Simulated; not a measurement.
# MgH2 (Fm-3m): following an unstable mode, part 2 of 3

Wanted: the energy along a soft mode of MgH2 (Fm-3m) and the structure at the end.

DFT PBEsol, scalar-relativistic, plane waves, norm-conserving pseudopotentials.

So far, highest frequency on the path or at a solved wavevector (cm⁻¹): step 2 (the dispersion) 1272. Also lowest frequency on the path (cm⁻¹): step 2 -1276.

**4. The mode frozen in, largest atomic shift 0.32 Å**

The atoms are moved along the unstable eigenvector, the largest shift by 0.32 Å, with the cell fixed.

File input.yaml:

```yaml
crystal:
  lattice:
    - [0.0, -2.3644772613, -2.3644772613]
    - [0.0, 2.3644772613, -2.3644772613]
    - [4.7289545226, 0.0, 0.0]
  atoms:
    - { symbol: Mg, position: [0.0, 0.0, 0.0] }
    - { symbol: Mg, position: [0.5, 0.5, 0.5] }
    - { symbol: H, position: [0.0, 0.5, 0.3176682337] }
    - { symbol: H, position: [0.5, 0.0, 0.6823317663] }
    - { symbol: H, position: [0.0, 0.5, 0.8176682337] }
    - { symbol: H, position: [0.5, 0.0, 0.1823317663] }
kpoints:
  mp_grid: { grid: [10, 10, 8] }
hamiltonian:
  xc: pbesol
  pseudopotentials: { kind: nc }
scf:
  occupations: { method: methfessel_paxton, width: 0.15 }
output:
  forces: true
  stress: true
  eigenvalues: true
```

The run is started by

```sh
> dft run input.yaml --threads 4 --pin off --max-ram 7168MiB --backend cpu --events-out ev --progress --plain --runs-dir out
```

Numbers of over 12 decimals in the logs are rounded to 6 here.

What it wrote:

```text
[...]
Crystal: 6 atoms, lattice volume = 52.877 Å³
Basis set: ecut = 1142.878222 eV, 4575 PW (Γ), exchange–correlation on 80×80×108 points (8 copies of the dense FFT grid, shifted against one another)
Bands: 18, of which v1, the nominal top of the filled ones, is band 12 counted from 1 (11 counted from 0)
Symmetry: 16 space group operations
[...]
k-points: 105 of 800
[...]
k-point 0: bands = [... 8 lower, -4.3380, 0.4030, 3.2783, 3.3329, 9.4052, 10.4312, 10.4312, 13.3999, ... 2 higher]
  k-point 1: bands = [... 8 lower, -4.2395, -0.0883, 3.4079, 3.7346, 9.2945, 10.5212, 10.5212, 13.7526, ... 2 higher]
  k-point 2: bands = [... 8 lower, -3.9457, -1.0259, 3.6254, 4.4037, 9.3937, 10.7914, 10.7914, 13.6360, ... 2 higher]
  k-point 104: bands = [... 8 lower, 1.2779, 1.2779, 1.2779, 1.2779, 6.6220, 6.6220, 7.2769, 7.2769, ... 2 higher]
[key lines of the parts left out:]
SCF converged after 6 iterations
Free energy (F): -3290.907271 eV
Fermi energy:    4.933597 eV
P = ⅓ Tr σ = 2.6083 GPa (26.083 kbar)
```

It took 3.2 s on 4 threads of Arm Neoverse V2, shared host; peak memory 0.57 GiB; 12 s of CPU time.

Numbers from this step:

```yaml
pressure: 2.608 GPa
gap_on_the_k_mesh: 0.6971 eV
energy_from_the_undistorted_cell: -36.55 meV/atom
```

The energy, extrapolated to zero smearing, is -36.55 meV/atom against the undistorted cell.

The run ends at a pressure of 2.61 GPa, with forces up to 0.063 eV/Å.

**5. Energy along the mode, all amplitudes (two of the runs are shown above)**

An imaginary frequency means negative curvature, so the energy should fall and then rise again as anharmonic terms take over.

This step gave:

* depth at the lowest point sampled: 36.55 meV/atom
* largest atomic shift at that point: 0.32 Å

Energy from the parent against largest atomic shift:

```
largest atomic shift (Å)  energy from the parent (meV/atom)
                   0.000                                  0
                   0.040                              -2.68
                   0.080                              -8.96
                   0.140                              -20.5
                   0.220                              -32.8
                   0.320                              -36.5
                   0.450                              -16.6
                   0.600                               41.5
```

Displacement at unit largest shift by atom:

```
atom  x (Å)  y (Å)  z (Å)  size
 Mg1   0.00   0.00   0.00  0.00
 Mg2   0.00   0.00   0.00  0.00
  H3   1.00   0.00   0.00  1.00
  H4  -1.00   0.00   0.00  1.00
  H5   1.00   0.00   0.00  1.00
  H6  -1.00   0.00   0.00  1.00
```

The lowest of the steps tried is at 0.32 Å, 36.5 meV/atom below the parent; the bottom of the well need not coincide with a step.

**6. Relaxation from the frozen mode**

Starting from the lowest point found, all atoms and the cell are let go, so that strain and other modes of the same symmetry can join in.

input.yaml, as its differences from that of step 4:

```diff
@@ -23 +23,6 @@
   eigenvalues: true
+relax:
+  adjacent_minimum: "off"
+  f_tol: 0.002
+  max_steps: 120
+  cell: { stress_tol: 0.03 }
```

What it wrote:

```text
[...]
Crystal: 6 atoms, lattice volume = 52.877 Å³
Basis set: ecut = 1142.878222 eV, 4575 PW (Γ), exchange–correlation on 80×80×108 points (8 copies of the dense FFT grid, shifted against one another)
Bands: 18, of which v1, the nominal top of the filled ones, is band 12 counted from 1 (11 counted from 0)
Symmetry: 16 space group operations
[...]
k-points: 105 of 800
[...]
SCF iter   1: F=—  HF=-3292.016598 eV  |F-HF|=—  |Δ(HF+E_count)|=         —  Δρ=8.40e-2  dr2=3.12e0  ethr=3.10e-3  ⟨swp⟩=5.9  Hψ=9855  notcnv=0
[...]
SCF iter   6: F=-3290.907271 eV  HF=-3290.907271 eV  |F-HF|=9.26e-9  |Δ(HF+E_count)|=   1.52e-7  S|Δr|=    0.00e0  Δρ=8.66e-6  dr2=1.20e-8  ethr=4.17e-10  ⟨swp⟩=11.5  Hψ=10166  notcnv=0
SCF 1 converged in 6 iterations: F = -3290.907271 eV  dr2 = 1.20e-8
relax step   1: F+E_penalty+E_count = -3290.90727076 eV  Δ(F+E_penalty+E_count) = +0.000e0 eV  max|allowed force component| = 6.287e-2 eV/Å  Δτ_max = 0.0000 Å  P = +2.608 GPa  Ω = 52.877 Å³  (6 SCF iters, dr2 threshold 1.00e-7 eV, accepted)
Crystal: 6 atoms, lattice volume = 54.646 Å³
Basis set: ecut = 1142.878222 eV, 4767 PW (Γ), exchange–correlation on 80×80×108 points (8 copies of the dense FFT grid, shifted against one another)
[...]
SCF iter   5: F=-3290.992802 eV  HF=-3290.992802 eV  |F-HF|=1.12e-10  |Δ(HF+E_count)|=   3.99e-8  S|Δr|=    0.00e0  Δρ=2.55e-6  dr2=1.54e-9  ethr=6.06e-10  ⟨swp⟩=2.0  Hψ=6536  notcnv=0
SCF 2 converged in 5 iterations: F = -3290.992802 eV  dr2 = 1.54e-9
relax step   2: F+E_penalty+E_count = -3290.99280178 eV  Δ(F+E_penalty+E_count) = -8.553e-2 eV  max|allowed force component| = 2.662e-2 eV/Å  Δτ_max = 0.0064 Å  P = +0.722 GPa  Ω = 54.646 Å³  energy of the carried Pulay correction = -2.833e-4 eV  (5 SCF iters, dr2 threshold 6.00e-7 eV, accepted)
Crystal: 6 atoms, lattice volume = 55.657 Å³
Basis set: ecut = 1142.878222 eV, 4855 PW (Γ), exchange–correlation on 80×80×108 points (8 copies of the dense FFT grid, shifted against one another)
[...]
SCF iter   5: F=-3291.001448 eV  HF=-3291.001448 eV  |F-HF|=3.10e-10  |Δ(HF+E_count)|=   1.54e-8  S|Δr|=    0.00e0  Δρ=1.73e-6  dr2=6.90e-10  ethr=2.54e-10  ⟨swp⟩=2.0  Hψ=6339  notcnv=0
SCF 3 converged in 5 iterations: F = -3291.001448 eV  dr2 = 6.90e-10
relax step   3: F+E_penalty+E_count = -3291.00144775 eV  Δ(F+E_penalty+E_count) = -8.646e-3 eV  max|allowed force component| = 2.403e-2 eV/Å  Δτ_max = 0.0148 Å  P = -0.067 GPa  Ω = 55.657 Å³  energy of the carried Pulay correction = -4.410e-4 eV  (5 SCF iters, dr2 threshold 6.00e-7 eV, accepted)
[...]
relax step   4: F+E_penalty+E_count = -3291.00187655 eV  Δ(F+E_penalty+E_count) = -4.288e-4 eV  max|allowed force component| = 9.725e-3 eV/Å  Δτ_max = 0.0110 Å  P = +0.418 GPa  Ω = 55.421 Å³  energy of the carried Pulay correction = -4.044e-4 eV  (5 SCF iters, dr2 threshold 1.65e-7 eV, accepted)
[...]
relax step   5: F+E_penalty+E_count = -3291.00230186 eV  Δ(F+E_penalty+E_count) = -4.253e-4 eV  max|allowed force component| = 1.787e-3 eV/Å  Δτ_max = 0.0012 Å  P = -0.016 GPa  Ω = 55.833 Å³  energy of the carried Pulay correction = -4.682e-4 eV  (3 SCF iters, dr2 threshold 4.67e-7 eV, accepted)
[...]
relax step   6: F+E_penalty+E_count = -3291.00231285 eV  Δ(F+E_penalty+E_count) = -1.100e-5 eV  max|allowed force component| = 7.396e-5 eV/Å  Δτ_max = 0.0008 Å  P = -0.001 GPa  Ω = 55.809 Å³  energy of the carried Pulay correction = -4.645e-4 eV  (4 SCF iters, dr2 threshold 3.20e-9 eV, accepted)
[...]
relax step   7: F+E_penalty+E_count = -3291.00695464 eV  Δ(F+E_penalty+E_count) = -4.642e-3 eV  max|allowed force component| = 1.680e-5 eV/Å  Δτ_max = 0.0000 Å  P = +0.244 GPa  Ω = 55.809 Å³  stress off target by 5.82e-1 GPa  SCF on the basis re-selected at this cell (its energy is not comparable with the rows above)  (5 SCF iters)
[...]
relax step   8: F+E_penalty+E_count = -3291.00756823 eV  Δ(F+E_penalty+E_count) = -6.136e-4 eV  max|allowed force component| = 6.660e-4 eV/Å  Δτ_max = 0.0038 Å  P = +0.058 GPa  Ω = 56.109 Å³  energy of the carried Pulay correction = -4.787e-5 eV  (3 SCF iters, dr2 threshold 6.00e-7 eV, accepted)
[...]
relax step   9: F+E_penalty+E_count = -3291.00759678 eV  Δ(F+E_penalty+E_count) = -2.855e-5 eV  max|allowed force component| = 1.511e-5 eV/Å  Δτ_max = 0.0017 Å  P = +0.000 GPa  Ω = 56.214 Å³  energy of the carried Pulay correction = -6.584e-5 eV  (4 SCF iters, dr2 threshold 4.87e-8 eV, accepted)
[...]
SCF iter   4: F=-3291.007673 eV  HF=-3291.007673 eV  |F-HF|=9.09e-13  |Δ(HF+E_count)|=  7.14e-11  S|Δr|=    0.00e0  Δρ=3.79e-7  dr2=5.48e-12  ethr=1.00e-12  ⟨swp⟩=7.5  Hψ=9281  notcnv=0
SCF 10 converged in 4 iterations: F = -3291.007673 eV  dr2 = 5.48e-12
relax step  10: F+E_penalty+E_count = -3291.00767301 eV  Δ(F+E_penalty+E_count) = -7.624e-5 eV  max|allowed force component| = 2.248e-5 eV/Å  Δτ_max = 0.0000 Å  P = +0.003 GPa  Ω = 56.214 Å³  stress off target by 5.61e-3 GPa  SCF on the basis re-selected at this cell (its energy is not comparable with the rows above)  (4 SCF iters)
[...]
SCF converged after 4 iterations
[...]
Free energy (F): -3291.007673 eV
[...]
Internal energy: -3291.007673 eV  (E = F + TS)
E sigma→0 (E₀):  -3291.007673 eV
Fermi energy:    4.519722 eV
[...]
--- Forces (eV/Å), atoms counted from 1 ---
  atom   1  Mg     0.00000000     0.00000000     0.00000000
  atom   2  Mg    -0.00000000    -0.00000000    -0.00000000
  atom   3  H      0.00002248    -0.00000000     0.00000000
  atom   4  H     -0.00002248     0.00000000    -0.00000000
  atom   5  H      0.00002248    -0.00000000     0.00000000
  atom   6  H     -0.00002248     0.00000000     0.00000000
  max |Σ_I F_I| component: 5.55e-17 eV/Å
--- Stress (GPa, compression-positive) ---
        0.005612       0.000000       0.000000
        0.000000       0.001131       0.000000
        0.000000       0.000000       0.001131
  P = ⅓ Tr σ = 0.0026 GPa (0.026 kbar)
--- Band table (eV; the first three rows and the last of 105) ---
  k-point 0: bands = [... 8 lower, -4.4664, -0.4336, 2.0348, 3.3376, 8.9460, 10.4764, 10.4764, 12.3297, ... 2 higher]
  k-point 1: bands = [... 8 lower, -4.3829, -0.8548, 2.4716, 3.3879, 8.8096, 10.5539, 10.5539, 12.7391, ... 2 higher]
  k-point 2: bands = [... 8 lower, -4.1337, -1.6541, 3.2349, 3.5274, 8.7124, 10.7864, 10.7864, 13.2450, ... 2 higher]
  k-point 104: bands = [... 8 lower, 1.0110, 1.0110, 1.0110, 1.0110, 6.3890, 6.3890, 6.8139, 6.8139, ... 2 higher]
--- Relaxed structure (8 steps of the walk, 8 accepted, 2 SCFs on fresh bases) ---
  F+E_penalty+E_count = -3291.00767301 eV   max|allowed force component| = 2.248e-5 eV/Å   (the final SCF, on the basis selected at the relaxed cell)
  cell:  # Å, volume = 56.2143 Å³
    - [0, -2.345157, -2.345157]
    - [0, 2.345157, -2.345157]
    - [5.110611, 0, 0.0]
  atoms:
    - { symbol: Mg, position: [0, 0, 0] }
    - { symbol: Mg, position: [0.5, 0.5, 0.500000] }
    - { symbol: H, position: [0.0, 0.5, 0.323025] }
    - { symbol: H, position: [0.5, 0.0, 0.676975] }
    - { symbol: H, position: [0.0, 0.5, 0.823025] }
    - { symbol: H, position: [0.5, 0.0, 0.176975] }
```

Run time: 39 s. Hardware: 4 threads; peak memory 0.64 GiB; 2.6 min of CPU time.

The steps of the relaxation:

```
step  energy less that of the first step (eV)  largest force component (eV/Å)  pressure (GPa)  volume (Å³)
   1                                   0.0000                          0.0629            2.61        52.88
   2                                  -0.0855                          0.0266            0.72        54.65
   3                                  -0.0942                          0.0240           -0.07        55.66
   4                                  -0.0946                          0.0097            0.42        55.42
   5                                  -0.0950                          0.0018           -0.02        55.83
   6                                  -0.0950                          0.0001            0.00        55.81
  7*                                  -0.0997                          0.0000            0.24        55.81
   8                                  -0.1003                          0.0007            0.06        56.11
   9                                  -0.1003                          0.0000            0.00        56.21
 10*                                  -0.1004                          0.0000            0.00        56.21
```

Relaxation steps marked * repeat the geometry before them on a plane-wave basis chosen anew for their cell, so energy and pressure can jump there.

Forces are held to the 16 operations that the run works with; a distortion that breaks them can't arise in this run.

```
conventional cell, symmetrised  before  after  change
                         a (Å)   3.344  3.317  -0.8 %
                         b (Å)   3.344  3.317  -0.8 %
                         c (Å)   4.729  5.111  +8.1 %
              volume (Å³/atom)    8.81   9.37  +6.3 %
```

The atoms that moved most (Å, as changes of fractional coordinates times the final cell):

```
atom      dx     dy     dz  length
  H4  -0.027  0.000  0.000   0.027
  H6  -0.027  0.000  0.000   0.027
  H5   0.027  0.000  0.000   0.027
  H3   0.027  0.000  0.000   0.027
```

This step gave:

```yaml
pressure: 0.002624 GPa
volume_per_atom: 9.369 Å³
gap_on_the_k_mesh: 1.335 eV
```

The distorted start has space group P4_2/nmc; the relaxation ends in P4_2/nmc.

**7. The new phase in its own primitive cell**

The relaxed structure is symmetrised, reduced to its primitive cell and relaxed tightly, as its phonons need.

File input.yaml:

```yaml
crystal:
  lattice:
    - [3.31655238, 0.0, 0.0]
    - [0.0, 3.31655238, 0.0]
    - [0.0, 0.0, 5.1106108242]
  atoms:
    - { symbol: Mg, position: [0.0, 0.0, 0.0] }
    - { symbol: Mg, position: [0.5, 0.5, 0.5] }
    - { symbol: H, position: [0.0, 0.5, 0.3230246121] }
    - { symbol: H, position: [0.5, 0.0, 0.6769753879] }
    - { symbol: H, position: [0.0, 0.5, 0.8230246121] }
    - { symbol: H, position: [0.5, 0.0, 0.1769753879] }
kpoints:
  mp_grid: { grid: [8, 8, 6] }
hamiltonian:
  xc: pbesol
  pseudopotentials: { kind: nc }
scf:
  occupations: { method: fixed }
output:
  forces: true
  stress: true
  eigenvalues: true
relax:
  adjacent_minimum: "off"
  f_tol: 0.001
  max_steps: 60
  cell: { stress_tol: 0.01 }
```

What it wrote:

```text
[...]
Crystal: 6 atoms, lattice volume = 56.214 Å³
Basis set: ecut = 1142.878222 eV, 4897 PW (Γ), exchange–correlation on 80×80×120 points (8 copies of the dense FFT grid, shifted against one another)
Bands: 18, of which v1, the nominal top of the filled ones, is band 12 counted from 1 (11 counted from 0)
Symmetry: 16 space group operations
[...]
k-points: 60 of 384
[...]
cell:  # Å, volume = 56.2143 Å³
    - [3.31655238, 0.0, 0.0]
    - [0.0, 3.31655238, 0.0]
    - [0.0, 0.0, 5.1106108242]
  atoms:
    - { symbol: Mg, position: [0.0, 0.0, 0.0] }
    - { symbol: Mg, position: [0.5, 0.5, 0.5] }
    - { symbol: H, position: [0.0, 0.5, 0.3230246121] }
    - { symbol: H, position: [0.5, 0.0, 0.676975] }
    - { symbol: H, position: [0.0, 0.5, 0.823025] }
    - { symbol: H, position: [0.5, 0.0, 0.1769753879] }
[key lines of the parts left out:]
SCF converged after 5 iterations
Free energy (F): -3291.007667 eV
Fermi energy:    3.852072 eV
P = ⅓ Tr σ = 0.0026 GPa (0.026 kbar)
```

Elapsed: 5.4 s, on 4 threads; peak memory 0.52 GiB.

Little changed from the start: no atom moved by 0.005 Å and no cell edge by 0.1 %.

Numbers from this step:

* pressure: 0.002642 GPa
* direct gap on mesh: 2.500 eV

The largest force component left is 0.017 meV/Å and the pressure is 0.003 GPa, within the tolerances set. The cell now holds 9.37 Å³/atom.

[end of part 2 of 3]

[Logs are printed without paths, hosts, clocks, repeated set-up lines and the standing remarks that a program may print on its own settings, such as how far it seeks lower states.]

[Hosts, paths, dates, database ids (printed as entryN), source tags and the programs' standing remarks are cut or masked in the printed files.]
